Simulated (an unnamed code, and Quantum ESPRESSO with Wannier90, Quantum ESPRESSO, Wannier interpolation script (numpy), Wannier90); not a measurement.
# CrSe2: Hall conductivities by two programs

Aim: run one cell of CrSe2 through two programs and see how far the Hall conductivities agree.

Calculated with the unnamed code, and Quantum ESPRESSO with Wannier90; PBE, plane waves, spinors with spin–orbit coupling; Wannier interpolation.

### 1. Starting point

Symmetry: P-3m1, No. 164, trigonal system. The conventional cell has a = 3.528 Å, b = 3.528 Å, c = 5.773 Å, α = 90.00°, β = 90.00°, γ = 120.00°. Nearest to Cr lie 6 Se at 2.49 Å. Nearest to Se lie 3 Cr at 2.49 Å. Farther neighbours and most contacts between anions are not listed.

The cell is taken from the Materials Project. The cell comes from a database of computed structures and need not be a phase that has been made.

### 2. SCF on spinors, the unnamed code

Without spin–orbit coupling the anomalous Hall conductivity of a collinear magnet vanishes, so the run uses two-component states. It also sets the energy scale for the windows of the Wannier step. With the coupling on, the direction of the moments lowers the symmetry and decides which components may be finite. A path through the zone is solved too, as a test for the model.

Starting order: parallel moments, majority spin along (0.00, 0.00, 1.00).

input.yaml reads:

```yaml
crystal:
  lattice:
    - [3.5280658036, 0.0, 0.0]
    - [-1.7640329018, 3.0553946121, 0.0]
    - [0.0, 0.0, 5.7730268628]
  atoms:
    - { symbol: Cr, position: [0.0, 0.0, 0.0], spin: 3.0, spin_axis: [0.0, 0.0, 1.0] }
    - { symbol: Se, position: [0.66666667, 0.33333333, 0.75285101] }
    - { symbol: Se, position: [0.33333333, 0.66666667, 0.24714899] }
kpoints:
  mp_grid: { grid: [7, 7, 4] }
  band_path:
    path:
      - [0.0, 0.0, 0.0]
      - [0.5, 0.0, 0.0]
      - [0.3333333333, 0.3333333333, 0.0]
      - [0.0, 0.0, 0.0]
      - [0.0, 0.0, 0.5]
      - [0.5, 0.0, 0.5]
    npoints: 15
scf:
  occupations: { method: fermi_dirac, width: 0.05 }
  n_extra_bands: 12
  max_iter: 120
hamiltonian:
  xc: pbe
  pseudopotentials: { kind: nc_fr }
magnetization:
  noncollinear: true
  spin_orbit: true
basis:
  ecutwfc: 1020.0
output:
  write_bands: true
  eigenvalues: true
checkpoint:
  write: ck
```

Launch:

```
dft run input.yaml --threads 4 --pin off --max-ram 9216MiB --backend cpu --events-out ev --progress --plain --runs-dir out
```

Numbers of over 12 decimals in the logs are rounded to 6 here.

The program printed:

```text
Warning: basis.ecutwfc = 1020 eV is below the records' recommended 1278.935154 eV, and the density's cutoff is lower with it unless basis.ecutrho_ratio is high enough to keep the records' density cutoff: compare with a run at a higher cutoff
scf.n_extra_bands = 12 over 46 filled bands (N_el = 46.0): the run solves 58 bands
Engine: dft, aarch64-unknown-linux-gnu
Pseudopotentials: kind: nc_fr
[...]
k-point 0: bands = [... 42 lower, 10.5114, 10.8376, 11.0093, 11.0626, 11.1096, 11.5708, 11.5751, 11.9891, ... 8 higher]
  k-point 1: bands = [... 42 lower, 10.1942, 10.5149, 10.6414, 10.7198, 10.9449, 11.5693, 11.5727, 12.2808, ... 8 higher]
  k-point 2: bands = [... 42 lower, 9.9739, 10.2868, 10.5173, 10.6092, 10.8394, 11.5636, 11.5655, 12.3744, ... 8 higher]
  k-point 27: bands = [... 42 lower, 8.5389, 8.6012, 9.3116, 9.6109, 9.7726, 12.0845, 12.3085, 12.3667, ... 8 higher]
[key lines of the parts left out:]
SCF converged after 14 iterations
Magnetization: |M| = 2.2023 μB,  M = (-0.0000, +0.0000, +2.2023) μB
Free energy (F): -9019.831803 eV
Fermi energy:    10.095321 eV
```

The job ended after 47 s (4 threads of Arm Neoverse V2, shared host; peak memory 1.4 GiB).

Numbers from this step:

```yaml
fermi_energy: 10.10 eV
magnetization: 2.202 μB
```

The run ends ferromagnetic, in the typed pattern.

The cutoff lies under the one recommended for these potentials, to save time; total energies need not be converged at it.

### 3. The Wannier set

Hall sums need up to millions of k-points, far too many to solve directly. Wannier functions carry the Hamiltonian from a coarse mesh to any point. States in the frozen window are kept exactly on the mesh, and the wide outer window gives the s and p orbitals states to project on.

Trial orbitals: Cr 4s, Cr 3d, Se 4s and Se 4p (28 spinor functions). The windows are counted from the Fermi energy of the run before: outer to 13.3 eV above it, frozen to 3.0 eV.

input.yaml, the sections that differ from step 2:

```yaml
kpoints:
  mp_grid: { grid: [7, 7, 4] }
checkpoint:
  read: ck
  post_process_only: true
output:
  wannier:
    kmesh: [5, 5, 3]
    projections:
      - { species: Cr, l: s, shell: 4 }
      - { species: Cr, l: d, shell: 3 }
      - { species: Se, l: s, shell: 4 }
      - { species: Se, l: p, shell: 4 }
    seedname: w
    disentanglement:
      window: [-4.12, 23.35]
      frozen_window: [-4.12, 13.1]
      conv_tol: 1.0e-07
      mix: 1.0
    minimise: true
    conv_tol: 1.0e-05
    max_iter: 1500
    write_tb: true
    ahc: { kmesh: [15, 15, 9], sigma_tolerance_s_per_cm: 25.0 }
# crystal, scf, hamiltonian, magnetization, basis: as in step 2
```

The program printed:

```text
[...]
Crystal: 3 atoms, lattice volume = 62.231 Å³
Basis set: ecut = 1020 eV, 4597 PW (Γ)
Bands: 58, of which v1, the nominal top of the filled ones, is band 46 counted from 1 (45 counted from 0)
Symmetry: 6 space group operations + 6 with time reversal
[...]
k-points: 28 of 196 (time reversal used)
Projection manifold: j_resolved (fully-relativistic pseudo-atomic orbitals)
[...]
WARN: <dir> 776 periodic images of 776 elements of H(R) lie 4.88e-4 to 1.95e-3 Å beyond their element's nearest image, near the 9.77e-4 Å window within which an element is shared among its images; whether they share it moves the interpolated H(k) by 4.0e-2 eV (Frobenius norm, root mean square over the Brillouin zone); at the model's own mesh points H(k) does not change
[key lines of the parts left out:]
Magnetization: |M| = 2.2023 μB,  M = (-0.0000, +0.0000, +2.2023) μB
Free energy (F): -9019.831803 eV
Fermi energy:    10.095321 eV
```

Run time: 53 s. Hardware: 4 threads; peak memory 1.2 GiB.

Numbers from this step:

- gauge-invariant spread: 31.15 Å²
- total spread: 36.35 Å²
- line searches of the spread: 46
- subspace iterations: 38
- mean miss of frozen states between mesh points: 0.003659 eV

The run warns that some states missed the solver's threshold; the test on the path below shows whether that reached the model.

### 4. Sums over the zone

The Berry curvature peaks sharply where spin–orbit coupling splits states near the Fermi energy, so the sum is repeated on finer meshes, and a temperature smooths the occupation step.

A script picks the subspace from the projections, lowers the spread by a short descent, and takes spin and orbital operators from the orthonormalised projections. Pairs of states closer than 0.02 eV are damped in the spin and orbital sums (the key broadening serves the optics alone). Meshes are rounded to multiples of the Wannier mesh, and the results are averaged over the point group, which imposes its zeros and equalities. The tops of the windows are set anew from the energies on the Wannier mesh. Vectors are given as (σ_yz, σ_zx, σ_xy). The axis is that of the majority spin, which the programs print as a positive magnetization (up less down electrons); the magnetic moment of electrons points against their spin, so papers that count along it give the other sign.

berry.in reads:

```
seed = w
model = projections
fermi_energy = 10.09532
temperature = 300
threads = 4
electrons = 18
moments = 0.000 0.000 2.352  -0.000 0.000 -0.133  0.000 0.000 -0.133
meshes = 30 30 18  65 65 39  100 100 60
reduce_mesh = true
outer_window = -4.12 22.79
frozen_window = -4.12 13.10
subspace_iterations = 15
spread_steps = 150
start = atomic
broadening = 0.1
plane = -0.0 -0.5 -0.5  0 1 0  0 0 1
plane_points = 61
node_window = 0.2
node_mesh = 14
tight_binding_limit = true
bands_file = bands.tsv
path = 0 0 0  0.5 -0 0  0.33333333 0.33333333 0  0 0 0  0 0 0.5  0.5 -0 0.5
check_window = 1.5
```

Launch:

```
python berry.py berry.in
```

The program printed:

```text
Wannier interpolation of Berry-phase quantities

 bands 72, functions 28, k-points 75 (5 5 3), neighbours 8
 states in the outer window: 38 to 43; frozen: 23 to 25
 subspace: Omega_I = 33.2129 A^2 after 15 iterations; least singular value of the projections 2.79e-01; spread descent 105 steps; share on the trial orbitals 0.9858
 total spread 39.5360 A^2
   n      centre (A)                     spread (A^2)
   1    0.0000    0.0000    0.0000     3.7649
   2    0.0000    0.0000    0.0000     4.1949
   3    0.0000    0.0000    0.0000     0.7324
   4    0.0000    0.0000    0.0000     1.0313
   5    0.0000    0.0000    0.0000     0.7666
   6    0.0000    0.0000    0.0000     0.8547
[...]
sums are averaged over 12 operations of the point group (6 with time reversal)
 Fermi level of the model for 18 electrons at 300 K: 10.1080 eV (+13 meV from the typed one)

 bands on the path within 1.5 eV of the Fermi level: miss against the run's own, r.m.s. 12.3 meV, largest 76 meV (1074 levels)
 model ready after 11 s

 anomalous Hall conductivity at the Fermi level (S/cm)
   mesh            T = 0: yz          zx          xy    |  T: yz          zx          xy       seconds   points summed
   30   30   18          0.0         0.0       235.9  |         0.0         0.0       235.5       5.6     16200
   65   65   39          0.0         0.0       247.9  |         0.0         0.0       230.8       6.0     17325
  100  100   60          0.0         0.0       225.4  |         0.0         0.0       231.1      19.9     58575
 mesh 30 30 18: spin Hall z:xy x:yz y:zx     190.7      -6.4      35.7; orbital     437.6     610.9     800.2; Nernst   0.000   0.000   0.789
 mesh 65 65 39: spin Hall z:xy x:yz y:zx     180.8      -6.6      34.5; orbital     433.7     621.1     818.9; Nernst   0.000   0.000   0.630
 mesh 100 100 60: spin Hall z:xy x:yz y:zx     182.9      -2.6      34.6; orbital     431.7     621.4     817.7; Nernst   0.000   0.000   0.629
 without the off-diagonal position elements, mesh 65 65 39, at T:         0.0         0.0       232.9
 largest part removed by the averaging on the shifted mesh 30 30 18 (noise of model and mesh): ahc 18, shc 20, ohc 49

 at the Fermi level, T = 300 K: states below 18.000, density of states 1.837 /eV a cell
 anomalous Nernst conductivity yz zx xy (A/(m K)):     0.000     0.000     0.629
 plasma energies xx yy zz (eV):    3.610    3.610    2.751
 spin moment of the model (muB):    0.000    0.000    2.232
 orbital moment about the atoms (muB):   0.0000   0.0000  -0.0281
 spin Hall conductivity ((hbar/e) S/cm); rows current, columns field
   x        46.1        0.0        0.0
             0.0      -46.1       -2.6
             0.0      -34.6        0.0
   y         0.0      -46.1        2.6
           -46.1        0.0        0.0
            34.6        0.0        0.0
   z         0.0      182.9        0.0
          -182.9        0.0        0.0
             0.0        0.0        0.0
 orbital (atom-centred) Hall conductivity ((hbar/e) S/cm); rows current, columns field
   x        27.1        0.0        0.0
             0.0      -27.1      621.4
             0.0     -817.7        0.0
   y         0.0      -27.1     -621.4
           -27.1        0.0        0.0
           817.7        0.0        0.0
   z         0.0      431.7        0.0
          -431.7        0.0        0.0
             0.0        0.0        0.0
[...]
curvature map on 61 x 61 points: largest |Omega| x y z (A^2)        0.1     1001.5      705.0

 touching points of neighbouring bands within 0.2 eV: 7 found (3 s; the search isn't exhaustive)
    k (fractional)              lower band  E-EF (eV)  Chern number
   0.0000  -0.2071   0.0870       17      -0.066       -1
   0.0000  -0.1083  -0.1644       16       0.171       +1
   0.0000   0.1083   0.1644       16       0.171       -1
  -0.2068   0.2068   0.0869       17      -0.064       -1
  -0.2070   0.0004  -0.0871       17      -0.064       +1
   0.2069  -0.2067  -0.0868       17      -0.064       +1
   0.2070  -0.0003   0.0871       17      -0.064       -1

 done after 52 s
```

Elapsed: 52 s, on 4 threads; peak memory 0.29 GiB; 2.8 min of CPU time.

The model follows the run's bands within 1.5 eV of the Fermi energy to 12 meV r.m.s. and 76 meV at worst, inside the 50 and 400 meV that were set as limits.

On the meshes from coarse to fine the Hall conductivity along the spin axis at 300 K reads 235, 231 and 231 S/cm. The last step changes it by under 1 %, so at the Fermi energy the sum has settled for this model.

On the meshes from coarse to fine the spin Hall component z:xy at 300 K reads 191, 181 and 183 (hbar/e) S/cm. The last step changes it by about 1 %, so at the Fermi energy the sum has settled for this model.

T = 300 K, mesh [100, 100, 60]. Anomalous Hall conductivity, xy against shift of the Fermi energy, zero at the neutral filling:

```
shift of the Fermi energy (eV)  anomalous Hall conductivity, xy (S/cm)
                         -1.50                                    -190
                         -1.35                                     136
                         -1.20                                     596
                         -1.05                                    1262
                         -0.95                                    1391
                         -0.80                                     402
                         -0.65                                     306
                         -0.50                                     312
                         -0.35                                     350
                         -0.20                                     352
                         -0.05                                     279
                          0.00                                     231
                          0.05                                     190
                          0.20                                    69.2
                          0.35                                     0.1
                          0.50                                      20
                          0.65                                    -342
                          0.80                                    -399
                          0.95                                   -78.5
                          1.05                                    -3.3
                          1.20                                    -2.9
                          1.35                                    -6.7
                          1.50                                     4.7
```

T = 300 K, mesh [100, 100, 60]. Spin Hall conductivity, z:xy against shift of the Fermi energy, zero at the neutral filling:

```
shift of the Fermi energy (eV)  spin Hall conductivity, z:xy ((hbar/e) S/cm)
                         -1.50                                           154
                         -1.35                                           128
                         -1.20                                           142
                         -1.05                                          -184
                         -0.95                                          -254
                         -0.80                                           239
                         -0.65                                           240
                         -0.50                                           169
                         -0.35                                           124
                         -0.20                                          82.4
                         -0.05                                           152
                          0.00                                           183
                          0.05                                           200
                          0.20                                           201
                          0.35                                          99.1
                          0.50                                          47.2
                          0.65                                           211
                          0.80                                           225
                          0.95                                          46.7
                          1.05                                           2.1
                          1.20                                          -0.6
                          1.35                                          -0.2
                          1.50                                          46.4
```

### 5. The state with spin–orbit coupling, Quantum ESPRESSO

The second program starts from the same cell and the same pattern of moments (typed as fractions of the valence charge, somewhat larger).

Starting order: parallel moments, majority spin along (0.00, 0.00, 1.00).

scf.in reads:

```
&control
  calculation = 'scf', prefix = 'w', outdir = './tmp', pseudo_dir = './pseudo'
/
&system
  ibrav = 0, nat = 3, ntyp = 2
  ecutwfc = 80
  occupations = 'smearing', smearing = 'fd', degauss = 0.003675
  nbnd = 59
  noncolin = .true., lspinorb = .true.
  starting_magnetization(1) = 0.321, angle1(1) = 0.0000, angle2(1) = 0.0000
/
&electrons
  conv_thr = 1e-09, mixing_beta = 0.4, mixing_mode = 'plain', electron_maxstep = 100
/
CELL_PARAMETERS angstrom
 3.52806580 0.00000000 0.00000000
 -1.76403290 3.05539461 0.00000000
 0.00000000 0.00000000 5.77302686
ATOMIC_SPECIES
 Cr 1.0 Cr.upf
 Se 1.0 Se.upf
ATOMIC_POSITIONS crystal
 Cr 0.00000000 0.00000000 0.00000000
 Se 0.66666667 0.33333333 0.75285101
 Se 0.33333333 0.66666667 0.24714899
K_POINTS automatic
 7 7 4 0 0 0
```

Launch:

```
OMP_NUM_THREADS=1 mpirun -n 4 pw.x -nk 4 -in scf.in > scf.out
```

The program printed:

```text
[excerpt: banner, timings and solver notes left out]
Program PWSCF v.7.5 starts
     bravais-lattice index     =            0
     lattice parameter (alat)  =       6.6671  a.u.
     unit-cell volume          =     419.9564 (a.u.)^3
     number of atoms/cell      =            3
     number of atomic types    =            2
     number of electrons       =        46.00
     number of Kohn-Sham states=           59
[...]
Called by *egterg:
     Called by h_psi:
     General routines
     Parallel routines
=------------------------------------------------------------------------------=
   JOB DONE.
=------------------------------------------------------------------------------=
=------------------------------------------------------------------------------=
   JOB DONE.
=------------------------------------------------------------------------------=
[key lines of the parts left out:]
total magnetization       =     0.00    -0.00     2.20 Bohr mag/cell
!    total energy              =    -662.94985810 Ry
the Fermi energy is    10.0946 ev
convergence has been achieved in  13 iterations
```

This step gave:

```yaml
fermi_energy: 10.09 eV
magnetization: 0, 0, 2.2 μB
absolute_magnetization: 3.26 μB
```

The run ends ferromagnetic, in the typed pattern.

### 6. States on the Wannier mesh

This interface needs every point of a uniform mesh, without symmetry, and many empty states for the outer window.

nscf.in reads:

```
&control
  calculation = 'nscf', prefix = 'w', outdir = './tmp', pseudo_dir = './pseudo', verbosity = 'low'
/
&system
  ibrav = 0, nat = 3, ntyp = 2
  ecutwfc = 80
  occupations = 'smearing', smearing = 'fd', degauss = 0.003675
  nbnd = 72
  noncolin = .true., lspinorb = .true.
  starting_magnetization(1) = 0.321, angle1(1) = 0.0000, angle2(1) = 0.0000
  nosym = .true., noinv = .true.
/
&electrons
  conv_thr = 1e-09, mixing_beta = 0.4, mixing_mode = 'plain', electron_maxstep = 100, diago_full_acc = .true.
/
CELL_PARAMETERS angstrom
 3.52806580 0.00000000 0.00000000
 -1.76403290 3.05539461 0.00000000
 0.00000000 0.00000000 5.77302686
ATOMIC_SPECIES
 Cr 1.0 Cr.upf
 Se 1.0 Se.upf
ATOMIC_POSITIONS crystal
 Cr 0.00000000 0.00000000 0.00000000
 Se 0.66666667 0.33333333 0.75285101
 Se 0.33333333 0.66666667 0.24714899
K_POINTS crystal
75
 0.0000000000 0.0000000000 0.0000000000 0.01333333
 0.0000000000 0.0000000000 0.3333333333 0.01333333
 0.0000000000 0.0000000000 0.6666666667 0.01333333
 ... (the rest of the uniform mesh)
```

Launch:

```
OMP_NUM_THREADS=1 mpirun -n 4 pw.x -nk 4 -in nscf.in > nscf.out
```

The program printed:

```text
[excerpt: banner, timings and solver notes left out]
[banner, memory and clock lines left out]
     bravais-lattice index     =            0
     lattice parameter (alat)  =       6.6671  a.u.
     unit-cell volume          =     419.9564 (a.u.)^3
     number of atoms/cell      =            3
     number of atomic types    =            2
     number of electrons       =        46.00
     number of Kohn-Sham states=           72
     kinetic-energy cutoff     =      80.0000  Ry
     charge density cutoff     =     320.0000  Ry
[...]
5.7188   5.8984   6.0400   6.2253   7.2640   7.3934   7.6906   7.7046
     7.8498   8.2405   8.9231   9.0938   9.2773   9.8596  10.2257  11.8292
    11.9500  12.2692  12.5270  12.5877  13.1340  13.6440  17.4771  17.7317
    17.7833  18.1096  18.7739  19.0030  19.8632  20.0905  20.1928  20.2307
    20.2847  20.5668  21.4398  21.6823  23.0079  23.2555  24.5349  24.5872
     the Fermi energy is    10.1518 ev
     (compare with:    10.0946 eV, computed in scf)
     XML data file, pseudopotentials, collected wavefunctions
```

Hardware: 4 MPI ranks.

[end of part 1 of 2]

[Logs and program files are shortened in this print: banners, set-up blocks, solver, clock and traceback lines can be left out without a mark of their own.]

[Logs are printed without paths, hosts, clocks, repeated set-up lines and the standing remarks that a program may print on its own settings, such as how far it seeks lower states.]

[Hosts, paths, dates, database ids (printed as entryN), source tags and the programs' standing remarks are cut or masked in the printed files.]

[Where a cell is said to come from a database of computed structures, the database is the Materials Project.]

[Lattice constants of own cells that a recipe calls measured were typed without a cited source.]
